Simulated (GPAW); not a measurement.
# Collinear magnetic orders of ZnCr2S4 (Kalininite) with GPAW, part 2 of 2

Does ZnCr2S4 (Kalininite) prefer parallel or opposed moments, or none?

GPAW 26.7.0; PBE with U = 3.5 eV on Cr d; plane waves with GPAW's PAW setups, scalar-relativistic.

So far. Step 2 (Order 1, typed as ferro ++++): After 26 cycles the largest moment stands at 3.03 μB. Step 3 (Run 2 (antiferro ++--)): It was cut off while still iterating. More time helps where the residual falls; where it has stalled, the mixing must change.

**4. Run 3 (ferri +++-)**

Another pattern of signs weighs the neighbour shells otherwise.

Input file order3.py:

```python
import json
import numpy as np
from ase import Atoms
from ase.parallel import paropen, parprint
from gpaw import GPAW

atoms = Atoms(['Zn', 'Zn', 'Cr', 'Cr', 'Cr', 'Cr', 'S', 'S', 'S', 'S', 'S', 'S', 'S', 'S'],
    cell=[[0.0, 4.993, 4.993],
         [4.993, 0.0, 4.993],
         [4.993, 4.993, 0.0]],
    scaled_positions=[[0.0, 0.0, 0.0],
         [0.25, 0.25, 0.25],
         [0.625, 0.625, 0.625],
         [0.125, 0.625, 0.625],
         [0.625, 0.625, 0.125],
         [0.625, 0.125, 0.625],
         [0.3842, 0.3842, 0.3842],
         [0.4026, 0.8658, 0.8658],
         [0.3842, 0.3842, 0.8474],
         [0.8658, 0.4026, 0.8658],
         [0.8474, 0.3842, 0.3842],
         [0.8658, 0.8658, 0.8658],
         [0.3842, 0.8474, 0.3842],
         [0.8658, 0.8658, 0.4026]],
    pbc=True,
    magmoms=[0.0, 0.0, 3.0, 3.0, 3.0, -3.0, 0.0, 0.0, 0.0, 0.0, 0.0, 0.0, 0.0, 0.0])
atoms.calc = GPAW(mode={'name': 'pw', 'ecut': 550},
    xc='PBE',
    kpts={'size': (4, 4, 4), 'gamma': True},
    occupations={'name': 'fermi-dirac', 'width': 0.1},
    convergence={'density': 1e-05, 'energy': 1e-05},
    maxiter=200,
    setups={'Cr': ':d,3.5'},
    txt='order3.txt')
e = atoms.get_potential_energy(force_consistent=True)
res = {'free_energy': e, 'energy_sigma0': atoms.get_potential_energy(), 'fermi_energy': atoms.calc.get_fermi_level()}
res['moments'] = atoms.get_magnetic_moments().tolist()
res['total'] = atoms.get_magnetic_moment()
parprint('site moments (muB):', np.round(res['moments'], 3))
parprint(f"total moment: {res['total']:.3f} muB")
parprint(f'free energy: {e:.6f} eV')
atoms.calc.write('order3.gpw')
with paropen('results.json', 'w') as f:
    json.dump(res, f)
```

On the command line:

```
$ OMP_NUM_THREADS=1 mpirun -n 2 gpaw python order3.py > order3.log
```

Log:

```text
site moments (muB): [ 0.005  0.005  3.003  3.003  3.003 -2.951 -0.036 -0.036 -0.036 -0.097
 -0.036 -0.036 -0.097 -0.036]
total moment: 6.000 muB
free energy: -78.830613 eV

--- order3.txt ---
Input parameters:
  mode=PW(ecut=550),
  convergence={'density': 1e-05, 'energy': 1e-05},
  kpts=MonkhorstPack(size=(4, 4, 4), gamma=True),
  maxiter=200,
  occupations=Occupations(name='fermi-dirac', width=0.1),
[...]
|         55 |         8.318 |     0.000 |         9.812 |     0.000 |
|        ... |               |           |               |           |
|         65 |        10.260 |     0.000 |        10.797 |     0.000 |

Gap: 1.279 eV
Transition (v -> c):
  (s=0, k=0, n=50, [0.00, 0.00, 0.00]) -> (s=0, k=10, n=51, [0.50, 0.50, 0.00])
Direct/indirect transitions are different
Direct gap: 1.494 eV
Transition at: (s=0->1, k=0, n=50, [0.00, 0.00, 0.00])

[key lines of the parts left out:]
Free energy:     -78.830613
Converged in 22 steps
dipole moment: (-4.541810, -4.528166, -4.541810)  # |e|*Ang
Fermi level: 6.304
```

Elapsed: 11 min, on 2 MPI ranks of Arm Neoverse N1, shared host; peak memory 0.95 GiB.

Spin moment in the augmentation sphere by atom:

```
atom  spin moment in the augmentation sphere (μB)
 Zn1                                         0.01
 Zn2                                         0.01
 Cr3                                         3.00
 Cr4                                         3.00
 Cr5                                         3.00
 Cr6                                        -2.95
  S7                                        -0.04
  S8                                        -0.04
  S9                                        -0.04
 S10                                        -0.10
 S11                                        -0.04
 S12                                        -0.04
 S13                                        -0.10
 S14                                        -0.04
```

Numbers from this step:

- magnetization: 6.000 μB
- final state: ferrimagnetic

It lies 28.0 meV a seeded atom over the first start, and its largest moment is 3.00 μB against 3.03 μB.

**5. Order 4, typed as no spin polarisation**

This run holds no moments, which gives a state to set the others against.

nospin.py is the script of step 4 with these lines changed:

```diff
@@ -24,4 +24,3 @@
          [0.8658, 0.8658, 0.4026]],
-    pbc=True,
-    magmoms=[0.0, 0.0, 3.0, 3.0, 3.0, -3.0, 0.0, 0.0, 0.0, 0.0, 0.0, 0.0, 0.0, 0.0])
+    pbc=True)
 atoms.calc = GPAW(mode={'name': 'pw', 'ecut': 550},
@@ -33,11 +32,7 @@
     setups={'Cr': ':d,3.5'},
-    txt='order3.txt')
+    txt='nospin.txt')
 e = atoms.get_potential_energy(force_consistent=True)
 res = {'free_energy': e, 'energy_sigma0': atoms.get_potential_energy(), 'fermi_energy': atoms.calc.get_fermi_level()}
-res['moments'] = atoms.get_magnetic_moments().tolist()
-res['total'] = atoms.get_magnetic_moment()
-parprint('site moments (muB):', np.round(res['moments'], 3))
-parprint(f"total moment: {res['total']:.3f} muB")
 parprint(f'free energy: {e:.6f} eV')
-atoms.calc.write('order3.gpw')
+atoms.calc.write('nospin.gpw')
 with paropen('results.json', 'w') as f:
```

On the command line:

```
$ OMP_NUM_THREADS=1 mpirun -n 2 gpaw python nospin.py > nospin.log
```

Log:

```text
free energy: -66.051954 eV

--- nospin.txt ---
Input parameters:
  mode=PW(ecut=550),
  convergence={'density': 1e-05, 'energy': 1e-05},
  kpts=MonkhorstPack(size=(4, 4, 4), gamma=True),
  maxiter=200,
  occupations=Occupations(name='fermi-dirac', width=0.1),
  setups={'Cr': ':d,3.5'},
  xc=XC(name='PBE')

Diagonalizing LCAO Hamiltonian
Converting LCAO to pw mode

                                  S
[...]
|        ... |               |           |
|         40 |         4.423 |     2.000 |
|         41 |         4.423 |     2.000 |
|         42 |         4.423 |     2.000 |
|         43 |         5.163 |     2.000 |
[...]
|         53 |         7.157 |     0.001 |
|         54 |         8.775 |     0.000 |
|         55 |         8.793 |     0.000 |
|        ... |               |           |
|         61 |         9.541 |     0.000 |

No gap
No difference between direct/indirect transitions


[key lines of the parts left out:]
Free energy:     -66.051954
Converged in 37 steps
dipole moment: (-4.613229, -4.613229, -4.613229)  # |e|*Ang
Fermi level: 6.331
```

Elapsed: 4.9 min, on 2 MPI ranks; peak memory 0.7 GiB.

Numbers from this step:

* final state: non-magnetic (no spin polarisation)

It lies 3223 meV a seeded atom over the first start.

**6. Energies of the orders**

These are free energies at a smearing of 0.1 eV, so its entropy term is in the differences. They are divided by the number of seeded atoms, so that cells of unlike size compare.

Orders:

```
               start    final state  typed order kept  energy over the lowest (meV a seeded atom)  largest site moment (μB)  net moment (μB a primitive cell)  mesh matched  CPU time (s)
          ferro ++++  ferromagnetic               yes                                           0                     3.029                                12           yes         960.3
          ferri +++-  ferrimagnetic               yes                                       27.95                     3.003                                 6           yes          1312
no spin polarisation   non-magnetic                 -                                        3223                         0                                 0           yes         591.6
```

**7. Results**

```json
{"lowest state found": "ferromagnetic (typed ferro ++++)", "largest site moment": "3.03 μB", "next state": "ferrimagnetic, 28.0 meV a seeded atom higher", "run without spin seeds, over the lowest": "3223 meV a seeded atom"}
```

The lowest state found is ferromagnetic, reached from the start ferro ++++, with moments up to 3.03 μB. The next state costs 28 meV a seeded atom. 1 start gave no converged result and is missing from the ranking; where cut off, the energy had nearly settled, +37.2 meV a seeded atom from the lowest. Under a U a spinless open shell is left with part-filled orbitals, which the U penalises, so its energy is no clean measure of what the moments gain. This is the lowest of 3 finished starts, no proof of the ground state.

[Logs and program files are shortened in this print: banners, set-up blocks, solver, clock and traceback lines can be left out without a mark of their own.]

[Logs are printed without paths, hosts, clocks, repeated set-up lines and the standing remarks that a program may print on its own settings, such as how far it seeks lower states.]

[Hosts, paths, dates, database ids (printed as entryN), source tags and the programs' standing remarks are cut or masked in the printed files.]

[Where a cell is said to come from a database of computed structures, the database is the Materials Project.]
